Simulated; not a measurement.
# V_N (0) in a 54-atom cell of GaN (F-43m), part 2 of 2

How does the lattice of GaN (F-43m) respond to V_N at charge 0, and which states lie at the filling edge? The model is a cell of 54 host atoms with 1 N taken out.

Plane-wave PAW DFT, r2SCAN and HSE06; relaxation and single points of a defect supercell.

So far. Step 3 (Single point on the relaxed structure): Under r2SCAN at the first k-point of a 2×2×2 shifted mesh, the highest filled state is spin up, spread over 13 of 53 atoms, and the lowest empty one, 0.46 eV above it, is spin down, spread over 31 of 53 atoms.

## (3) Single point on the relaxed structure (continued)

Level of this step: plane-wave PAW DFT, r2SCAN; single point of a supercell; PAW set soft_1.

Contact couplings A = (2/3) μ0 ge μB gN μN ρs / (2S h), for each element's most abundant magnetic isotope:

```
atom  isotope  distance from the centre (Å)  contact spin density (e/Å³)  A (MHz)
Ga32     69Ga                          1.90                         5.03    802.4
Ga44     69Ga                          1.89                         5.02    799.6
Ga28     69Ga                          1.88                         4.88    777.4
Ga27     69Ga                          1.90                         4.62    736.0
 Ga7     69Ga                          4.89                        0.710    113.2
Ga19     69Ga                          4.89                        0.709    113.1
Ga21     69Ga                          4.90                        0.588     93.8
 Ga9     69Ga                          4.90                        0.588     93.7
 Ga3     69Ga                          4.90                        0.218     34.8
 N22      14N                          3.20                        0.505     24.2
```

## (4) Single point on the relaxed structure, HSE06

Exact exchange opens the gap and lessens the self-interaction that spreads bound carriers; this run is a single point, since a relaxation would cost many times more. This run also reports how far each state near the gap is spread, and the spin density at the nuclei.

q0_M1.hybm/input.yaml

```yaml
crystal:
  checkpoint: "../q0_M1.relax.run"
  host: checkpoint
basis:
  ecutwfc: 420
  xc_grid: 2
hamiltonian:
  xc: hse06
  pseudopotentials: { kind: paw, paw: { folder: soft_1 } }
kpoints:
  mp_grid: { grid: [2, 2, 2], shift: [0.5, 0.5, 0.5] }
magnetization:
  spin_polarized: true
  initial_magnetization: 1
  spin_locking: { lock_magnetization: hard }
scf:
  occupations: { method: fixed }
  max_iter: 100
output:
  forces: true
  charged_corrections:
    epsilon: 6.0
    static_epsilon: 10.56
    defect_position: [0.416667, 0.416667, 0.416667]
  eigenvalues: true
  eigenstates: { localisation: true }
  efg: {}
checkpoint:
  write: "../q0_M1.hybm.run"
  compress: false
  write_wavefunctions: false
  write_every: 100000
```

Command:

```
> dft run input.yaml --threads 32 --pin off --max-ram 84787MiB --backend cuda --events-out ev --progress --plain --runs-dir out --max-vram 78GiB
```

Numbers of over 12 decimals in the logs are rounded to 6 here.

Output:

```text
[...]
davidson cushion auto → on  (no smearing: the cushion is to keep the highest requested band from converging to the state above it; pin scf.eigensolver.cushion to override)
[...]
Crystal: 53 atoms, lattice volume = 614.353 Å³
Basis set: ecut = 420 eV, 12039 PW (Γ), exchange–correlation on 128×128×128 points (8 copies of the dense FFT grid, shifted against one another)
Bands: 294, of which v1, the nominal top of the filled ones, is band 241 counted from 1 (240 counted from 0)
Symmetry: 1 space group operations
[...]
k-points: 4 of 8 (time reversal used)
[...]
Starting moments: Σ|m| = 1 μB on 53 of 53 sites
[...]
SCF iter   2: F=—  HF=-112146.932023 eV  |Δ(HF+E_count)|=    1.58e1  Δρ=2.72e-2 (↑2.52e-2 ↓2.72e-2)  dr2=7.85e0  dr2_m=2.66e-2  M=1.000 μB ∫|m|=1.021 μB  Hψ=5703
[...]
hybrid SCF converged: 3 outer / 21 inner (+14 warm-up), last move |dexx| = 4.34e-8 eV, tail = 1.97e-9 eV
Magnetization: 1.0000 μB (241.0000 up, 240.0000 down)
Absolute magnetization: 1.1150 μB (∫|ρ↑−ρ↓|, with the PAW one-centre terms)
[...]
Per-site moments (μB) at R_I (Å): [(0.000126436, 0.802742), (0.00132401, 0.801825), (0.000274712, 0.801825), [... 6 left out ...]
Free energy (F): -112158.606710 eV
Frozen-core exchange: fock
[...]
Internal energy: -112158.606710 eV  (E = F + TS)
E sigma→0 (E₀):  -112158.606710 eV
Fermi energy:    11.596896 (↑ 11.596896, ↓ 8.869328) eV
[...]
--- Forces (eV/Å), atoms counted from 1 ---
  atom   1  Ga    -0.00201661    -0.00185360     0.00260390
  atom   2  N      0.00480818     0.00609359    -0.00739312
  [... 4 atoms left out ...]
  [... 47 more lines of this table ...]
  max |Σ_I F_I| component: 5.09e-6 eV/Å
[...]
--- Band table (eV; the first three rows and the last of 8) ---
[...]
```

Run time: 37 s. Hardware: 1 × NVIDIA GB200 with 32 threads of Arm Neoverse V2, shared host; peak memory 4.1 GiB.

Under HSE06 at a 2×2×2 shifted mesh the largest force component on this structure is 0.13 eV/Å, so it isn't at rest in these settings.

Under HSE06 at the first k-point of a 2×2×2 shifted mesh, the highest filled state is spin up, spread over 12 of 53 atoms, and the lowest empty one, 0.81 eV above it, is spin down, spread over 29 of 53 atoms.

The largest moments in the atoms' spheres: N33 0.04, N45 0.04, N22 0.04, N10 0.04, N31 0.03, N43 0.03 μB.

Isotropic hyperfine couplings from the contact spin densities (Fermi contact term with core polarisation, no dipolar part), the largest:

| atom | isotope | distance from the centre (Å) | contact spin density (e/Å³) | A (MHz) |
| --- | --- | --- | --- | --- |
| Ga32 | 69Ga | 1.90 | 4.63 | 737.6 |
| Ga44 | 69Ga | 1.89 | 4.61 | 734.5 |
| Ga28 | 69Ga | 1.88 | 4.53 | 722.6 |
| Ga27 | 69Ga | 1.90 | 4.48 | 713.5 |
| Ga7 | 69Ga | 4.89 | 0.584 | 93.2 |

From the caveats of place-levels on the HSE06 run of this state at a 2×2×2 shifted mesh, each cut to its opening words:

- charge 0 (1 μB): its alignment with the host at atomic sites is doubtful: the mean over the far sites moves by -0.0509 eV from their farther parts to their nearer, more than [...]
- charge 0 (1 μB): flagged: stability check not made

## (5) Results

```yaml
charge: 0
total_moment: 1.00 μB, locked in the input
energy_gained_in_the_first_finished_relaxation_of_this_state_as_set_up: 1.20 eV, from the randomly displaced start
largest_displacement_from_the_ideal_sites_r2scan: 0.12 Å
atoms_nearest_to_the_centre_r2scan: Ga 1.88, Ga 1.89, Ga 1.90, Ga 1.90, N 3.11, N 3.12, N 3.12, N 3.13 Å
highest_filled_state_at_the_first_k_point_r2scan_2x2x2_shifted_mesh: spin up, spread over 13 of 53 atoms
lowest_empty_state_at_the_first_k_point_r2scan_2x2x2_shifted_mesh: 0.46 eV above it, spin down, spread over 31 of 53 atoms
largest_moment_in_an_atom_s_sphere_r2scan_2x2x2_shifted_mesh: 0.04 μB on N33, 3.2 Å from the centre; 3 others come within a tenth of that
largest_contact_hyperfine_coupling_r2scan_2x2x2_shifted_mesh: 802 MHz (69Ga, Ga32)
highest_filled_state_at_the_first_k_point_hse06_2x2x2_shifted_mesh: spin up, spread over 12 of 53 atoms
lowest_empty_state_at_the_first_k_point_hse06_2x2x2_shifted_mesh: 0.81 eV above it, spin down, spread over 29 of 53 atoms
largest_moment_in_an_atom_s_sphere_hse06_2x2x2_shifted_mesh: 0.04 μB on N33, 3.2 Å from the centre; 3 others come within a tenth of that
largest_contact_hyperfine_coupling_hse06_2x2x2_shifted_mesh: 738 MHz (69Ga, Ga32)
```

**Reading.** At charge 0 the cell relaxes by 1.20 eV from its start (a figure that depends in part on that start) in its first finished relaxation; after the last one (r2SCAN) atoms stand up to 0.12 Å from the ideal sites; at the first k-point (r2SCAN, 2×2×2 shifted mesh) the highest filled state is spread over 13 of 53 atoms and the lowest empty one lies 0.46 eV above it. place-levels (HSE06) holds charge 0 at 1 μB, and puts (+1/0) at 3.07 eV and (0/−1) at 3.27 eV above the valence top, with a gap of 3.00 eV. The energy fell by 1.203 eV from the randomly displaced start; against the sites as typed, Ga28 ends farthest off, by 0.12 Å, once the mean shift is taken out. What this leaves open (r2SCAN results): r2SCAN makes the gap too small and tends to spread out bound carriers.

[Logs are printed without paths, hosts, clocks, repeated set-up lines and the standing remarks that a program may print on its own settings, such as how far it seeks lower states.]

[Hosts, paths, dates, database ids (printed as entryN), source tags and the programs' standing remarks are cut or masked in the printed files.]

[A defect's name tells the site on which it was built; relaxed atoms can leave that site.]

[For some hosts the program warned that the k-mesh of the response run may be too coarse for force constants and the static dielectric constant; such warnings are not shown here.]
